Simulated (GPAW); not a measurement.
# Cost against accuracy in the optics of BN (Qingsongite), part 2 of 2

Aim: to see which settings the spectrum of BN (Qingsongite) depends on, and what each costs.

GPAW 26.7.0; DFT, LDA, plane-wave PAW (GPAW data sets), scalar-relativistic, RPA, optical limit.

So far. Step 7 (Long-range kernel, α = 0.5 with scissors of 0.5 eV): ε∞ goes from 4.58 to 5.00 and the main peak goes from 12.0 to 11.6 eV, at about the same cost with the bands' step included (this step alone took 4.7 s, against 4.7 s). Kernel and scissors change together here, so their effects are mixed. Step 8 (Coarser mesh, 16×16×16): Against step 3 (now k-mesh 16×16×16), the gap on the k-mesh stays at 4.29 eV.

### 9. Dielectric function on the coarser mesh, 16×16×16

This step: DFT, LDA, plane-wave PAW (GPAW data sets), scalar-relativistic, RPA, optical limit (GPAW 26.7.0).

The input, df.py:

```python
from gpaw.response.df import DielectricFunction

df = DielectricFunction('full.gpw', frequencies={'type': 'nonlinear', 'domega0': 0.03, 'omega2': 8},
                        ecut=50,
                        eta=0.15,
                        nbands=14,
                        txt='df.txt')
for direction in ['x']:
    df.get_dielectric_function(xc='RPA', direction=direction, filename=f'df_{direction}.csv')
```

Command:

```sh
$ OMP_NUM_THREADS=1 python df.py
```

Elapsed: 2.8 s, on 1 thread of Intel Xeon 6975P-C (Granite Rapids), shared host; peak memory 0.2 GiB.

Read-outs, printed or worked out from the files:

- electronic dielectric constant ε∞, mean over x, y and z (by symmetry where fewer were run): 4.580
- main peak of Im epsilon, first axis: 11.83 eV

The Im ε has structure finer than the step of the table below, so its rows give means over 0.5 eV, whole bins alone (the curve runs from 0 to 19.9 eV). Peaks (eV: height): base run 12.02: 14.2; dielectric function on the coarser mesh, 16×16×16 11.79: 14.6, 14.59: 7.25.

The runs together. Table of Im ε by photon energy; means over each step:

```
photon energy (eV)  base run  dielectric function on the coarser mesh, 16×16×16
               0.5   0.00350                                            0.00350
               1.0   0.00708                                            0.00708
               1.5    0.0108                                             0.0108
               2.0    0.0148                                             0.0148
               2.5    0.0192                                             0.0192
               3.0    0.0241                                             0.0241
               3.5    0.0298                                             0.0298
               4.0    0.0363                                             0.0363
               4.5    0.0442                                             0.0442
               5.0    0.0540                                             0.0540
               5.5    0.0664                                             0.0664
               6.0    0.0828                                             0.0828
               6.5     0.105                                              0.105
               7.0     0.139                                              0.139
               7.5     0.194                                              0.194
               8.0     0.306                                              0.307
               8.5     0.767                                              0.770
               9.0      2.39                                               2.37
               9.5      4.95                                               4.90
              10.0      6.87                                               7.06
              10.5      8.07                                               7.98
              11.0      9.67                                               9.69
              11.5      12.4                                               12.2
              12.0      13.8                                               14.0
              12.5      10.9                                               10.9
              13.0      8.13                                               8.24
              13.5      6.44                                               5.83
              14.0      5.70                                               5.96
              14.5      6.23                                               6.92
              15.0      5.24                                               5.16
              15.5      4.65                                               3.88
              16.0      4.18                                               4.12
              16.5      3.27                                               3.64
              17.0      2.71                                               3.13
              17.5      2.62                                               2.30
              18.0      2.10                                               1.90
              18.5      1.62                                               1.67
              19.0      1.60                                               1.57
              19.5      1.32                                               1.53
```

ε∞ stays at 4.58 and the main peak goes from 12.0 to 11.8 eV, in 46 % of the base run's time with the bands' step included (this step alone took 2.8 s, against 4.7 s).

### 10. Cost and result

Times include the step that made the bands; memory is that of the last step alone.

Times are for 1 thread of Intel Xeon 6975P-C (Granite Rapids), shared host. The series side by side:

```
no.                                                 run  electronic dielectric constant ε∞, mean over x, y and z (by symmetry where fewer were run)  main peak of Im epsilon, first axis (eV)  time  memory (GiB)
  1                            dielectric function, RPA                                                                                       4.580                                     11.99  29 s          0.22
  2                           local-field cutoff, 20 eV                                                                                       4.760                                     11.95  29 s          0.21
  3            bootstrap kernel with scissors of 1.5 eV                                                                                       4.989                                     11.03  30 s          0.22
  4  long-range kernel, α = 0.5 with scissors of 0.5 eV                                                                                       5.002                                     11.60  29 s          0.22
  5   dielectric function on the coarser mesh, 16×16×16                                                                                       4.580                                     11.83  13 s           0.2
```

### 11. Outcome

| Property | Result |
| --- | --- |
| electronic dielectric constant ε∞, mean over x, y and z (by symmetry where fewer were run) (RPA) | 4.58 |
| main peak of Im epsilon, first axis | 12.0 eV |

What this shows: ε∞ moves most in “long-range kernel, α = 0.5 with scissors of 0.5 eV” (+9 %), “bootstrap kernel with scissors of 1.5 eV” (+9 %) and “local-field cutoff, 20 eV” (+4 %). It changes by under 1 % in “dielectric function on the coarser mesh, 16×16×16”. On the mesh the gap is 4.29 eV and the least direct gap 8.66 eV, so on this mesh the band edges lie at different points. Across the runs of step 10 the electronic dielectric constant ε∞, mean over x, y and z (by symmetry where fewer were run) runs from 4.58 (dielectric function on the coarser mesh, 16×16×16) to 5.00 (long-range kernel, α = 0.5 with scissors of 0.5 eV). In the base spectrum excitons and phonon-assisted transitions are missing; LDA gaps are as a rule too small, which pulls the onset down and ε∞ up. Long-range and bootstrap kernels model the attraction of electron and hole only roughly. The sum runs over mesh points, so small or evenly spaced maxima can still be ripples of the mesh.

[Machine, clock and banner lines and Python warnings are left out of the logs.]

[Logs are printed without paths, hosts, clocks, repeated set-up lines and the standing remarks that a program may print on its own settings, such as how far it seeks lower states.]

[Hosts, paths, dates, database ids (printed as entryN), source tags and the programs' standing remarks are cut or masked in the printed files.]
